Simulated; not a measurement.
# Quasiparticle gap of PbSe (Clausthalite), part 2 of 2

How far does one-shot GW move the PBE gap of PbSe (Clausthalite)?

PBE, then G0W0 on it, plane waves, PAW. Known limits of the many-body steps: not at the basis limit; model gap, bands may invert with spin-orbit coupling; screening runs away on this mesh; no spin-orbit coupling; coarse k mesh.

So far. Step 2 (The PBE band structure): The gap is direct, at (0.500, 0.500, 0.500). Step 3 (G0W0 on the 4×4×4 mesh): The gap on the mesh goes from 0.29 eV to 0.53 eV, a correction of +0.24 eV. The program marks an edge row as in doubt. Between the two edge states, bare exchange in place of the xc potential would open the gap by 4.38 eV, and correlation takes back 4.14 eV.

### 3. G0W0 on the 4×4×4 mesh (continued)

Level of this step: G0W0 on PBE, plane waves, PAW; PAW set soft_1.

How the two edges are built up, in eV (the quasiparticle level is the starting level plus Σx plus Σc less Vxc):

```csv
run,edge,start,Σx,Σc,Vxc,Z,QP
G0W0,valence top,8.95,-17.03,0.64,-15.93,0.72,8.48
G0W0,conduction bottom,9.25,-8.02,-3.50,-11.29,0.74,9.02
```

### 4. Spin-orbit coupling

The many-body steps leave out spin-orbit coupling, so its effect is taken from a two-component run, with twice the bands.

This step: DFT, PBE with spin-orbit coupling, plane waves, PAW; PAW set soft_1.

input.yaml

```yaml
crystal:
  lattice:
    - [0.0, 3.06065, 3.06065]
    - [3.06065, 0.0, 3.06065]
    - [3.06065, 3.06065, 0.0]
  atoms:
    - { symbol: Pb, position: [0.0, 0.0, 0.0] }
    - { symbol: Se, position: [0.5, 0.5, 0.5] }
kpoints:
  mp_grid: { grid: [6, 6, 6] }
  band_path:
    path:
      - [0.0, 0.0, 0.0]
      - [0.5, 0.0, 0.5]
      - [0.625, 0.25, 0.625]
      - [0.375, 0.375, 0.75]
      - [0.5, 0.5, 0.5]
      - [0.5, 0.25, 0.75]
    npoints: 1
hamiltonian:
  xc: pbe
  pseudopotentials: { kind: paw_fr, paw: { folder: soft_1 } }
scf:
  occupations: { method: fermi_dirac, width: 0.02 }
  n_extra_bands: 8
magnetization:
  noncollinear: true
  spin_orbit: true
output:
  eigenvalues: true
```

Run with:

```sh
$ dft run input.yaml --threads 3 --pin off --max-ram 92160MiB --backend cuda --events-out ev --progress --plain --runs-dir out --devices 1 --max-vram 13GiB
```

Numbers of over 12 decimals in the logs are rounded to 6 here.

Log:

```text
[...]
GPUs: using 1 of 1 available (devices: 1).
[...]
non-collinear run that drives no moment, with spin-orbit: no starting moment large enough to seed its density (crystal.atoms[].spin), no starting occupations that ask for one, no magnetisation constraint and no magnetic field, so the semilocal B_xc is pinned to zero
[...]
GPU FFT provider: cuFFT
GPU libraries: cuBLAS 13.8.2, cuFFT 12.4.0, cuSOLVER 12.3.4
Crystal: 2 atoms, lattice volume = 57.342 Å³
Basis set: ecut = 420 eV, 1139 PW (Γ)
Bands: 38, of which v1, the nominal top of the filled ones, is band 30 counted from 1 (29 counted from 0)
Symmetry: 48 space group operations + 48 with time reversal
[...]
k-points: 16 of 216
Projection manifold: j_resolved (fully-relativistic pseudo-atomic orbitals)
[...]
GPU buffer pool allocated for 27000 grid points (all kernels)
[...]
SCF iter   1: F=—  HF=-17417.833542 eV  |F-HF|=—  |Δ(HF+E_count)|=         —  Δρ=1.89e-2  dr2=2.87e-1  dr2_m=0.00e0 (ungated)  ethr=3.10e-3  |M|=0.00e0 ∫|m|=0.00e0 μB  |m|>n=0.0e0 m-floor=0.0e0 τ_xc=0.0e0  β_m=0.30  ⟨swp⟩=11.1  Hψ=1745  notcnv=0
[...]
spin=Noncollinear: Kerker preconditioning applied to the charge; magnetization (m_x, m_y, m_z) channels mix plain (no charge-response kernel on spin).
SCF iter   2: F=—  HF=-17417.801335 eV  |F-HF|=—  |Δ(HF+E_count)|=   3.22e-2  Δρ=1.43e-2  dr2=1.69e-1  dr2_m=0.00e0 (ungated)  ethr=9.57e-4  |M|=0.00e0 ∫|m|=0.00e0 μB  |m|>n=0.0e0 m-floor=0.0e0 τ_xc=0.0e0  β_m=0.65  ⟨swp⟩=1.7  Hψ=380  notcnv=0  defer=26
[...]
SCF iter   7: F=-17417.775213 eV  HF=-17417.775213 eV  |F-HF|=6.80e-8  |Δ(HF+E_count)|=   5.04e-7  Δρ=9.14e-6  dr2=3.07e-8  dr2_m=0.00e0 (ungated)  ethr=3.33e-10  |M|=0.00e0 ∫|m|=0.00e0 μB  |m|>n=0.0e0 m-floor=0.0e0 τ_xc=0.0e0  ⟨swp⟩=10.6  Hψ=1317  notcnv=0
SCF 1 converged in 7 iterations: F = -17417.775213 eV  dr2 = 3.07e-8
[...]
SCF converged after 7 iterations
Magnetization: |M| = 0.0000 μB,  M = (+0.0000, +0.0000, +0.0000) μB
Absolute magnetization: 0.0000 μB (∫|m|)
  site 0: m = (+0.0000, +0.0000, +0.0000) μB, |m| = 0.0000 μB  (R = 1.26 Å)
  site 1: m = (+0.0000, +0.0000, +0.0000) μB, |m| = 0.0000 μB  (R = 1.26 Å)
Free energy (F): -17417.775213 eV
[...]
Internal energy: -17417.775140 eV  (E = F + TS)
E sigma→0 (E₀):  -17417.775176 eV
Entropy (-TS):   -0.000073 eV (-0.037 meV/atom)
Fermi energy:    8.844923 eV
[...]
--- Band table (eV; the first three rows and the last of 16) ---
  k-point 0: bands = [... 26 lower, 7.1959, 7.1959, 7.1959, 7.1959, 11.9948, 11.9948, 14.3585, 14.3585, ... 4 higher]
  k-point 1: bands = [... 26 lower, 7.2530, 7.2530, 7.5563, 7.5563, 11.1075, 11.1075, 12.7211, 12.7211, ... 4 higher]
  k-point 2: bands = [... 26 lower, 7.4080, 7.4080, 8.2298, 8.2298, 9.7427, 9.7427, 11.0338, 11.0338, ... 4 higher]
  k-point 15: bands = [... 26 lower, 5.0864, 5.0864, 7.2606, 7.2606, 11.6058, 11.6058, 13.3469, 13.3469, ... 4 higher]
```

It took 9.4 s on 1 × NVIDIA H100 80GB HBM3 (shared by 6 runs) with 3 threads of AMD EPYC 7R13 (Zen 3), shared host; peak memory 1 GiB; 13 s of CPU time.

This step gave:

```
gap                  : 0.1899 eV
valence top at       : L
conduction bottom at : L
least direct gap     : 0.1899 eV
```

The gap stands −0.11 eV against PBE.

With spin-orbit coupling the PBE gap goes from 0.295 eV to 0.190 eV, a change of −0.105 eV, read at the same corners and edge points and on the mesh. With a gap this narrow beside heavy atoms the coupling is no small change and can invert the bands, so the change can't simply be added to the G0W0 gap.

### 5. Outcome

```json
{
  "PBE gap": "0.30 eV, direct",
  "G0W0 gap on the mesh": "0.53 eV, from k = (0.000, 0.000, -0.500) to k = (0.000, 0.000, -0.500)",
  "GW settings": "4×4×4 mesh, 368 empty bands, screening to 200 eV, PAW set soft_1 files",
  "known limits": "not at the basis limit; model gap, bands may invert with spin-orbit coupling; screening runs away on this mesh; no spin-orbit coupling; coarse k mesh"
}
```

In words: G0W0 changes the gap by +0.24 eV, from 0.29 eV to 0.53 eV on the mesh: the valence edge shifts by −0.47 eV and the conduction edge by −0.23 eV on the run's own scale. Z is 0.72 and 0.74 at the edges, as usual for well-defined quasiparticles. The GW step took 18 s, about 2.3 times the 7.7 s of the PBE step. Bands and cutoff are finite, so the gap is not at the basis limit. The miss can reach some tenths of an eV and take either sign; the mesh is an error of its own. The 4×4×4 mesh is coarse for this cell (its supercell is 17 Å along the shortest edge). The RPA ε∞ on it, from the PBE start, is 108.11; such meshes misread the long-range screening, most where the gap is narrow. Where an edge is built on 6p states of lead, bismuth or thallium, scalar-relativistic gaps usually stand too wide, by a few tenths to over one eV. With atoms this heavy and so narrow a gap, spin-orbit coupling can invert the bands. These scalar-relativistic gaps are then model values, not to be set against experiment, and a spin-orbit change taken from DFT can't simply be added. On this mesh the RPA ε∞ passes 90, more than nearly any semiconductor shows; a coarse mesh does this where one point with a narrow direct gap carries much weight. The screening is then too strong, and the G0W0 gap should not be taken as the material's. The program marks a band-edge row as in doubt, so the gap is less sure than its digits.

[Paths, hosts, dates, memory and timing lines, banners, echoed tables and standing remarks are left out of the program output.]

[Logs are printed without paths, hosts, clocks, repeated set-up lines and the standing remarks that a program may print on its own settings, such as how far it seeks lower states.]

[Runs of the session that timed out or met a known fault of the program may be left out.]

[Cells called generated may have been cut or substituted from an entry of the Crystallography Open Database or the Materials Project.]

[Hosts, paths, dates, database ids (printed as entryN), source tags and the programs' standing remarks are cut or masked in the printed files.]
